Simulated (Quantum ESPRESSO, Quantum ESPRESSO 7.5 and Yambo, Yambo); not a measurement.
# SnS2 (P-3m1): Bethe-Salpeter spectra with Yambo

Wanted: excitons and ε₂ of SnS2 (P-3m1), with cost.

Calculated with Quantum ESPRESSO 7.5 and Yambo 5.3.0; PBE and many-body steps on it, plane waves.

Report form: the programs' logs are mostly left out.

### 1. The starting structure

Symmetry: P-3m1, No. 164, trigonal system. The conventional cell has a = 3.646 Å, b = 3.646 Å, c = 5.893 Å, α = 90.00°, β = 90.00°, γ = 120.00°. Nearest to Sn lie 6 S at 2.58 Å. S has 3 Sn at 2.58 Å nearest. Farther neighbours and most contacts between anions are not listed.

Structure file:

```cif
data_structure
_symmetry_space_group_name_H-M 'P 1'
_symmetry_Int_Tables_number 1
_cell_length_a 3.6456
_cell_length_b 3.6456
_cell_length_c 5.8934
_cell_angle_alpha 90.000
_cell_angle_beta 90.000
_cell_angle_gamma 120.000
_cell_volume 67.83
loop_
_atom_site_label
_atom_site_type_symbol
_atom_site_fract_x
_atom_site_fract_y
_atom_site_fract_z
_atom_site_occupancy
Sn1 Sn 0.00000 0.00000 0.00000 1
S2 S 0.33333 0.66667 0.25275 1
S3 S 0.66667 0.33333 0.74725 1
```

Geometry: measured lattice (from a paper); atoms relaxed with PBE; the structure entry is the Materials Project's. The runs that relaxed it are not among those shown.

### 2. Empty states on the mesh, 3×3×2 mesh, 117 bands

This step: Quantum ESPRESSO 7.5; DFT, PBE, plane waves, norm-conserving pseudopotentials.

The sums over transitions need many empty states on a uniform mesh; this step solves for them.

Input file pw.in:

```
&control
  calculation = 'nscf'
  prefix = 'x'
  outdir = 'o'
  pseudo_dir = 'pseudo'
/
&system
  ibrav = 0
  nat = 3
  ntyp = 2
  ecutwfc = 84.0
  nbnd = 117
  force_symmorphic = .true.
/
&electrons
  conv_thr = 1e-9
  electron_maxstep = 80
  diago_full_acc = .true.
  diago_thr_init = 5e-6
/
ATOMIC_SPECIES
  Sn 118.71 Sn.upf
  S 32.06 S.upf
CELL_PARAMETERS angstrom
  3.6455998776 0.0000000284 0.0000000000
  -1.8227999634 3.1571820918 0.0000000000
  0.0000000000 0.0000000000 5.8934000000
ATOMIC_POSITIONS crystal
  Sn 0.0000000000 0.0000000000 0.0000000000
  S 0.3333333333 0.6666666667 0.2527495610
  S 0.6666666667 0.3333333333 0.7472504390
K_POINTS automatic
  3 3 2 0 0 0
```

Launch:

```
$ OMP_NUM_THREADS=1 mpirun -n 16 pw.x -nk 4 -in pw.in > pw.out
```

Run time: 4 s. Hardware: 16 MPI ranks of Arm Neoverse V2, shared host; peak memory 0.95 GiB.

Numbers from this step:

```yaml
gap: 1.870 eV
k_of_the_valence_top: 0, 0, 0
k_of_the_conduction_bottom: 0, 0.3333, -0.5
least_direct_gap: 1.920 eV
k_points_computed: 6
lowest_point_of_the_top_converged_band_above_the_valence_top: 65.6509 eV
```

On this mesh the gap is 1.870 eV.

The density comes from a self-consistent run that is not shown.

### 3. Conversion and set-up

This step: Yambo 5.3.0; conversion and set-up on PBE, plane waves, norm-conserving pseudopotentials.

The states are converted to the many-body program's format and the q mesh is built.

Launch:

```
$ (cd o/x.save; p2y > p2y.log; mv SAVE ../..); yambo > setup.log
```

### 4. Screening and self-energy, 3×3×2 mesh, 117 bands, screening to 129.3 eV

G0W0 replaces the xc potential by the self-energy, built once from these orbitals. Only a window of levels is corrected, while the sums run over the empty bands that the input names.

This step: G0W0 on PBE, plane waves, norm-conserving pseudopotentials.

Input file gw1.in:

```
HF_and_locXC
gw0
dyson
ppa
em1d
rim_cut
RandQpts= 1000000
RandGvec= 1 RL
EXXRLvcs= 84 Ry
VXCRLvcs= 336 Ry
Chimod= "HARTREE"
% BndsRnXp
 1 | 117 |
%
NGsBlkXp= 9.5 Ry
% LongDrXp
 1 | 1 | 1 |
%
% GbndRnge
 1 | 117 |
%
DysSolver= "n"
ExtendOut
PPAPntXp= 27.21138 eV
% QPkrange
 1 | 1 | 16 | 19 |
 4 | 4 | 16 | 19 |
%
```

Launch:

```
$ OMP_NUM_THREADS=1 mpirun -n 16 yambo -F gw1.in -J gw1 -C gw1 > gw1.log
```

Numbers from this step:

```
G0W0 gap on the points computed              : 2.761 eV
starting gap on the mesh                     : 1.870 eV
k of the valence top                         : 0, 0, 0
k of the conduction bottom                   : 0, 0.3333, -0.5
least direct G0W0 gap on the computed points : 2.831 eV
```

The gap on the mesh goes from 1.87 eV to 2.76 eV, a correction of +0.89 eV.

The gap opens by 0.890 eV; the next steps shift the empty bands rigidly by 0.911 eV, the correction at the start's least direct gap. The exciton steps add spin-orbit coupling, which this shift does not hold.

### 5. Empty states on the mesh, 3×3×2 mesh, 64 bands

This step: Quantum ESPRESSO 7.5; DFT, PBE with spin-orbit coupling, plane waves, norm-conserving pseudopotentials.

Changes to pw.in since step 2:

```diff
@@ -11,4 +11,6 @@
   ecutwfc = 84.0
-  nbnd = 117
+  nbnd = 64
   force_symmorphic = .true.
+  noncolin = .true.
+  lspinorb = .true.
 /
```

Launch:

```
$ OMP_NUM_THREADS=1 mpirun -n 16 pw.x -nk 4 -in pw.in > pw.out
```

Wall time 4.2 s (16 MPI ranks); peak memory 1 GiB; 63 s of CPU time.

Numbers from this step:

```yaml
gap: 1.866 eV
k_of_the_valence_top: 0, 0, 0
k_of_the_conduction_bottom: 0, 0.3333, -0.5
least_direct_gap: 1.918 eV
k_points_computed: 6
lowest_point_of_the_top_converged_band_above_the_valence_top: 14.12 eV
```

On this mesh the gap is 1.866 eV.

The density comes from a self-consistent run that is not shown, made with spin-orbit coupling and fully relativistic files.

### 6. Conversion and set-up

This step: Yambo 5.3.0; conversion and set-up on PBE with spin-orbit coupling, plane waves, norm-conserving pseudopotentials.

Launch:

```
$ (cd o/x.save; p2y > p2y.log; mv SAVE ../..); yambo > setup.log
```

### 7. Excitons

Optical absorption needs the electron-hole interaction, solved here in a basis of vertical transitions on the mesh.

This step: Bethe-Salpeter equation on PBE with a scissors shift with spin-orbit coupling, plane waves, norm-conserving pseudopotentials.

Input file bse3.in:

```
optics
bss
bse
em1s
dipoles
rim_cut
RandQpts= 1000000
RandGvec= 1 RL
Chimod= "HARTREE"
BSKmod= "SEX"
BSEmod= "resonant"
BSSmod= "d"
BSENGexx= 20 Ry
BSENGBlk= 4 Ry
% BSEQptR
 1 | 1 |
%
% BSEBands
 25 | 36 |
%
% BEnRange
 0 | 5 | eV
%
% BDmRange
 0.1 | 0.1 | eV
%
BEnSteps= 101
% BLongDir
 1 | 0 | 0 |
%
% BndsRnXs
 9 | 64 |
%
NGsBlkXs= 4 Ry
% LongDrXs
 1 | 1 | 1 |
%
% KfnQP_E
 0.911 | 1.0 | 1.0 |
%
WRbsWF
FFTGvecs= 38 Ry
```

Launch:

```
$ OMP_NUM_THREADS=2 mpirun -n 8 yambo -F bse3.in -J bse3 -C bse3 > bse3.log
```

Numbers from this step:

```yaml
transitions_in_the_window: 360
direct_gap_of_the_transition_levels: 2.829 eV
lowest_state: 2.486 eV
first_strong_exciton_over_a_fiftieth_of_the_strongest_listed: 2.486 eV
binding_of_the_lowest_state_below_the_direct_gap: 0.3435 eV
coulomb_term_of_one_mesh_cell: 0.3518 eV
```

The binding is 0.98 times the screened Coulomb term of one mesh cell (0.35 eV), so it is not shown settled.

The lowest state lies at 2.486 eV, 0.344 eV under the direct gap.

Lines within 3 meV are set at the lowest of them, and the highest group, which the list may cut short, is left out. Lines of the exciton spectrum (strongest = 100):

```tsv
position (eV)	lines merged	strength, relative
2.486	3	100
2.558	6	0.2
2.598	1	0.0
2.636	3	0.0
2.657	1	0.0
2.708	2	25
2.796	2	0.0
2.811	2	23
2.839	2	0.0
```

Field along x; broadening 0.1 eV; transition window only. Limits: finite bands, cutoff and mesh; coarse k mesh; exciton not shown settled in the k mesh. The ε₂ by photon energy; read off at these points:

```tsv
photon energy (eV)	BSE	no electron-hole interaction
0.00	0.0918	0.0719
0.15	0.100	0.0776
0.25	0.106	0.0819
0.40	0.117	0.0889
0.55	0.129	0.0970
0.70	0.143	0.106
0.80	0.154	0.113
0.95	0.173	0.125
1.10	0.196	0.139
1.20	0.215	0.150
1.35	0.248	0.169
1.50	0.289	0.192
1.60	0.324	0.210
1.75	0.390	0.243
1.90	0.481	0.286
2.05	0.613	0.342
2.15	0.741	0.390
2.30	1.06	0.488
2.45	1.77	0.637
2.55	2.27	0.787
2.70	4.03	1.19
2.85	10.7	2.00
2.95	18.9	2.60
3.10	28.5	5.70
3.15	31.8	8.28
3.25	21.8	18.8
3.40	7.93	22.7
3.50	5.91	23.2
3.65	6.43	8.55
3.80	6.68	5.01
3.90	8.35	4.02
4.05	10.6	3.50
4.20	20.8	6.72
4.30	38.6	9.76
4.35	48.9	8.79
4.45	31.2	9.47
4.60	9.29	16.8
4.75	5.72	34.0
4.85	7.73	27.2
4.90	9.66	18.7
5.00	6.43	13.2
```

### 8. Empty states on the mesh, 6×6×4 mesh, 64 bands

This step: Quantum ESPRESSO 7.5; DFT, PBE with spin-orbit coupling, plane waves, norm-conserving pseudopotentials.

Changes to pw.in since step 5:

```diff
@@ -34,2 +34,2 @@
 K_POINTS automatic
-  3 3 2 0 0 0
+  6 6 4 0 0 0
```

Launch:

```
$ OMP_NUM_THREADS=1 mpirun -n 16 pw.x -nk 4 -in pw.in > pw.out
```

It took 11 s on 16 MPI ranks; peak memory 1 GiB.

This step gave:

```
gap                                                           : 1.441 eV
k of the valence top                                          : 0, 0, 0
k of the conduction bottom                                    : 0, -0.5, 0.25
least direct gap                                              : 1.889 eV
k points computed                                             : 24
lowest point of the top converged band, above the valence top : 14.12 eV
```

On this mesh the gap is 1.441 eV.

### 9. Conversion and set-up

This step: Yambo 5.3.0; conversion and set-up on PBE with spin-orbit coupling, plane waves, norm-conserving pseudopotentials.

Launch:

```
$ (cd o/x.save; p2y > p2y.log; mv SAVE ../..); yambo > setup.log
```

### 10. k mesh (6×6×4)

This step: Bethe-Salpeter equation on PBE with a scissors shift with spin-orbit coupling, plane waves, norm-conserving pseudopotentials.

bse5.in, as its differences from bse3.in of step 7:

```diff
@@ -18,3 +18,3 @@
 % BSEBands
- 25 | 36 |
+ 29 | 36 |
 %
```

Launch:

```
$ OMP_NUM_THREADS=2 mpirun -n 8 yambo -F bse5.in -J bse5 -C bse5 > bse5.log
```

This step gave:

| Property | Result |
| --- | --- |
| transitions in the window | 1728 |
| direct gap of the transition levels | 2.800 eV |
| lowest state | 2.430 eV |
| first strong exciton (over a fiftieth of the strongest listed) | 2.604 eV |
| binding of the lowest state below the direct gap | 0.3696 eV |
| Coulomb term of one mesh cell | 0.2479 eV |

The binding is 1.5 times the screened Coulomb term of one mesh cell (0.25 eV), so it is not shown settled.

The lowest state lies at 2.430 eV, 0.370 eV under the direct gap.

Field along x; broadening 0.1 eV; transition window only. Limits: finite bands, cutoff and mesh; exciton not shown settled in the k mesh. ε₂ against photon energy; read off at these points:

```tsv
photon energy (eV)	BSE	no electron-hole interaction
0.00	0.0327	0.0270
0.15	0.0354	0.0291
0.25	0.0375	0.0306
0.40	0.0409	0.0331
0.55	0.0449	0.0360
0.70	0.0495	0.0393
0.80	0.0531	0.0418
0.95	0.0592	0.0460
1.10	0.0665	0.0509
1.20	0.0723	0.0548
1.35	0.0826	0.0614
1.50	0.0956	0.0696
1.60	0.106	0.0761
1.75	0.127	0.0881
1.90	0.157	0.104
2.05	0.202	0.126
2.15	0.250	0.146
2.30	0.386	0.192
2.45	0.811	0.281
2.55	1.74	0.408
2.70	1.53	1.05
2.85	1.38	1.64
2.95	2.32	0.995
3.10	4.13	1.08
3.20	4.53	1.77
3.25	4.05	2.42
3.40	3.04	3.92
3.50	4.45	3.70
3.65	5.85	3.07
3.80	5.31	4.82
3.90	6.30	4.70
4.05	5.58	3.93
4.20	8.65	4.75
4.30	12.3	4.55
4.40	14.5	4.32
4.45	13.2	4.70
4.60	8.33	8.62
4.75	6.53	10.2
4.85	7.14	9.42
5.00	3.94	8.81
```

The window of bands is narrower than in the first exciton run, so this row is not like for like with it.

### 11. Empty states on the mesh, 9×9×6 mesh, 64 bands

This step: Quantum ESPRESSO 7.5; DFT, PBE with spin-orbit coupling, plane waves, norm-conserving pseudopotentials.

Changes to pw.in since step 8:

```diff
@@ -34,2 +34,2 @@
 K_POINTS automatic
-  6 6 4 0 0 0
+  9 9 6 0 0 0
```

Launch:

```
$ OMP_NUM_THREADS=1 mpirun -n 16 pw.x -nk 4 -in pw.in > pw.out
```

Elapsed: 25 s, on 16 MPI ranks; peak memory 1 GiB; 6.6 min of CPU time.

Numbers from this step:

```yaml
gap: 1.349 eV
k_of_the_valence_top: 0, 0.1111, 0
k_of_the_conduction_bottom: 0, 0.4444, 0.3333
least_direct_gap: 1.892 eV
k_points_computed: 62
lowest_point_of_the_top_converged_band_above_the_valence_top: 14.11 eV
```

On this mesh the gap is 1.349 eV.

### 12. Conversion and set-up

This step: Yambo 5.3.0; conversion and set-up on PBE with spin-orbit coupling, plane waves, norm-conserving pseudopotentials.

Launch:

```
$ (cd o/x.save; p2y > p2y.log; mv SAVE ../..); yambo > setup.log
```

### 13. k mesh (9×9×6)

This step: Bethe-Salpeter equation on PBE with a scissors shift with spin-orbit coupling, plane waves, norm-conserving pseudopotentials.

bse7.in, as its differences from bse5.in of step 10:

```diff
@@ -18,3 +18,3 @@
 % BSEBands
- 29 | 36 |
+ 31 | 36 |
 %
```

Launch:

```
$ OMP_NUM_THREADS=2 mpirun -n 8 yambo -F bse7.in -J bse7 -C bse7 > bse7.log
```

Numbers from this step:

- transitions in the window: 3888
- direct gap of the transition levels: 2.803 eV
- lowest state: 2.495 eV
- first strong exciton (over a fiftieth of the strongest listed): 2.633 eV
- binding of the lowest state below the direct gap: 0.3082 eV
- Coulomb term of one mesh cell: 0.1725 eV

The binding is 1.8 times the screened Coulomb term of one mesh cell (0.17 eV), so it is not shown settled.

The lowest state lies at 2.495 eV, 0.308 eV under the direct gap.

The window of bands is narrower than in the first exciton run, so this row is not like for like with it.

### 14. Empty states on the mesh, 12×12×6 mesh, 64 bands

This step: Quantum ESPRESSO 7.5; DFT, PBE with spin-orbit coupling, plane waves, norm-conserving pseudopotentials.

Changes to pw.in since step 11:

```diff
@@ -34,2 +34,2 @@
 K_POINTS automatic
-  9 9 6 0 0 0
+  12 12 6 0 0 0
```

Launch:

```
$ OMP_NUM_THREADS=1 mpirun -n 16 pw.x -nk 4 -in pw.in > pw.out
```

Run time: 40 s. Hardware: 16 MPI ranks; peak memory 1 GiB.

Numbers from this step:

| Property | Result |
| --- | --- |
| gap | 1.362 eV |
| k of the valence top | 0.0833, 0.0833, 0 |
| k of the conduction bottom | 0, 0.4167, 0.3333 |
| least direct gap | 1.911 eV |
| k points computed | 100 |
| lowest point of the top converged band, above the valence top | 14.10 eV |

On this mesh the gap is 1.362 eV.

### 15. Conversion and set-up

This step: Yambo 5.3.0; conversion and set-up on PBE with spin-orbit coupling, plane waves, norm-conserving pseudopotentials.

Launch:

```
$ (cd o/x.save; p2y > p2y.log; mv SAVE ../..); yambo > setup.log
```

### 16. k mesh (12×12×6)

This step: Bethe-Salpeter equation on PBE with a scissors shift with spin-orbit coupling, plane waves, norm-conserving pseudopotentials.

bse9.in is the same as bse7.in of step 13.

Launch:

```
$ OMP_NUM_THREADS=2 mpirun -n 8 yambo -F bse9.in -J bse9 -C bse9 > bse9.log
```

Numbers from this step:

* transitions in the window: 6912
* direct gap of the transition levels: 2.822 eV
* lowest state: 2.519 eV
* first strong exciton (over a fiftieth of the strongest listed): 2.670 eV
* binding of the lowest state below the direct gap: 0.3032 eV
* Coulomb term of one mesh cell: 0.1431 eV

The lowest state lies at 2.519 eV, 0.303 eV under the direct gap.

The window of bands is narrower than in the first exciton run, so this row is not like for like with it.

### 17. Spectrum in a wider window

Input file bse10.in:

```
optics
bss
bse
em1s
dipoles
rim_cut
RandQpts= 1000000
RandGvec= 1 RL
Chimod= "HARTREE"
BSKmod= "SEX"
BSEmod= "resonant"
BSSmod= "h"
BSENGexx= 20 Ry
BSENGBlk= 4 Ry
% BSEQptR
 1 | 1 |
%
% BSEBands
 31 | 38 |
%
% BEnRange
 0 | 8 | eV
%
% BDmRange
 0.1 | 0.1 | eV
%
BEnSteps= 161
% BLongDir
 1 | 0 | 0 |
%
% BndsRnXs
 9 | 64 |
%
NGsBlkXs= 4 Ry
% LongDrXs
 1 | 1 | 1 |
%
% KfnQP_E
 0.911 | 1.0 | 1.0 |
%
BSHayTrs= -0.02
FFTGvecs= 38 Ry
```

Launch:

```
$ OMP_NUM_THREADS=2 mpirun -n 8 yambo -F bse10.in -J bse10,bse9_W -C bse10 > bse10.log
```

Numbers from this step:

* transitions in the window: 13824
* direct gap of the transition levels: 2.822 eV

Field along x; broadening 0.1 eV; transition window only. Limits: finite bands, cutoff and mesh; exciton not shown settled in the k mesh. The ε₂ by photon energy; read off at these points:

```tsv
photon energy (eV)	BSE	no electron-hole interaction
0.00	0.0318	0.0262
0.20	0.0351	0.0287
0.40	0.0390	0.0315
0.60	0.0436	0.0349
0.80	0.0493	0.0389
1.00	0.0563	0.0438
1.20	0.0651	0.0498
1.40	0.0765	0.0572
1.60	0.0919	0.0669
1.80	0.114	0.0799
2.00	0.147	0.0982
2.20	0.206	0.126
2.40	0.337	0.176
2.60	0.880	0.297
2.80	1.82	0.847
3.00	2.52	1.41
3.20	3.65	1.83
3.40	4.02	2.86
3.60	4.76	3.36
3.80	3.62	4.63
4.00	3.46	3.96
4.20	3.23	3.61
4.40	3.00	2.97
4.60	3.99	2.93
4.80	3.86	2.48
5.00	5.49	2.23
5.20	6.56	3.43
5.40	13.5	3.58
5.45	14.3	3.89
5.60	9.23	5.21
5.80	8.16	8.47
6.00	6.64	8.19
6.20	4.33	9.52
6.35	2.72	11.8
6.40	2.43	11.2
6.60	1.69	6.60
6.80	1.12	3.91
7.00	0.813	2.57
7.20	0.553	1.72
7.40	0.466	1.13
7.60	0.424	0.922
7.80	0.320	0.720
8.00	0.190	0.650
```

### 18. The runs together

```tsv
run	mesh	transitions	broadening (eV)	direct gap (eV)	lowest state (eV)	binding (eV)	mesh cell's term (eV)	tallest peak (eV)	height
excitons	3×3×2	360	0.1	2.829	2.486	0.344	0.352	4.35	48.9
k mesh (6×6×4)	6×6×4	1728	0.1	2.800	2.430	0.370	0.248	4.40	14.5
k mesh (9×9×6)	9×9×6	3888	0.1	2.803	2.495	0.308	0.172	3.55	4.32
k mesh (12×12×6)	12×12×6	6912	0.1	2.822	2.519	0.303	0.143	3.60	4.29
spectrum in a wider window	12×12×6	13824	0.1	2.822	-	-	-	5.45	14.3
```

### 19. Results

| Property | Result |
| --- | --- |
| excitons | lowest state 2.486 eV (not settled in the k mesh) |
| k mesh (6×6×4) | lowest state 2.430 eV (not settled in the k mesh) |
| k mesh (9×9×6) | lowest state 2.495 eV (not settled in the k mesh) |
| k mesh (12×12×6) | lowest state 2.519 eV |
| spectrum in a wider window | tallest peak 5.5 eV |

**Reading.** On the 3×3×2 mesh the lowest exciton lies at 2.486 eV, 0.344 eV below the direct gap; one cell of the mesh carries a screened Coulomb term of 0.35 eV by a cubic estimate, rough for this lattice, so this binding is not shown settled. Between the two densest meshes the binding falls by 0.17 of the fall in the mesh cell's term (the screened Coulomb energy of a charge repeated on the supercell that the mesh stands for), so it has nearly stopped following the mesh. k mesh (6×6×4), against «excitons (3×3×2)»: the lowest state moves by −0.056 eV (keys changed: BSEBands, the mesh and the band window). k mesh (9×9×6), against «k mesh (6×6×4)»: the lowest state moves by +0.065 eV (keys changed: BSEBands, the mesh and the band window). k mesh (12×12×6), against «k mesh (9×9×6)»: the lowest state moves by +0.024 eV. Spectrum in a wider window, against «k mesh (12×12×6)»: the tallest peak goes from 3.60 eV to 5.45 eV (keys changed: BSEBands, BSSmod, BEnSteps, BSHayTrs, BEnRange and the band window). Lines within a few meV of each other can be one level split by numerical noise, or distinct levels. Screening is static and electronic alone, and only transitions inside the band window count. The 3×3×2 mesh is coarse for this cell, which bears on the long-range parts of exchange and screening.

[Paths, hosts, dates, memory and timing lines, banners, echoed tables and standing remarks are left out of the program output.]

[Logs are printed without paths, hosts, clocks, repeated set-up lines and the standing remarks that a program may print on its own settings, such as how far it seeks lower states.]

[Runs of the session that timed out or met a known fault of the program may be left out.]

[Hosts, paths, dates, database ids (printed as entryN), source tags and the programs' standing remarks are cut or masked in the printed files.]
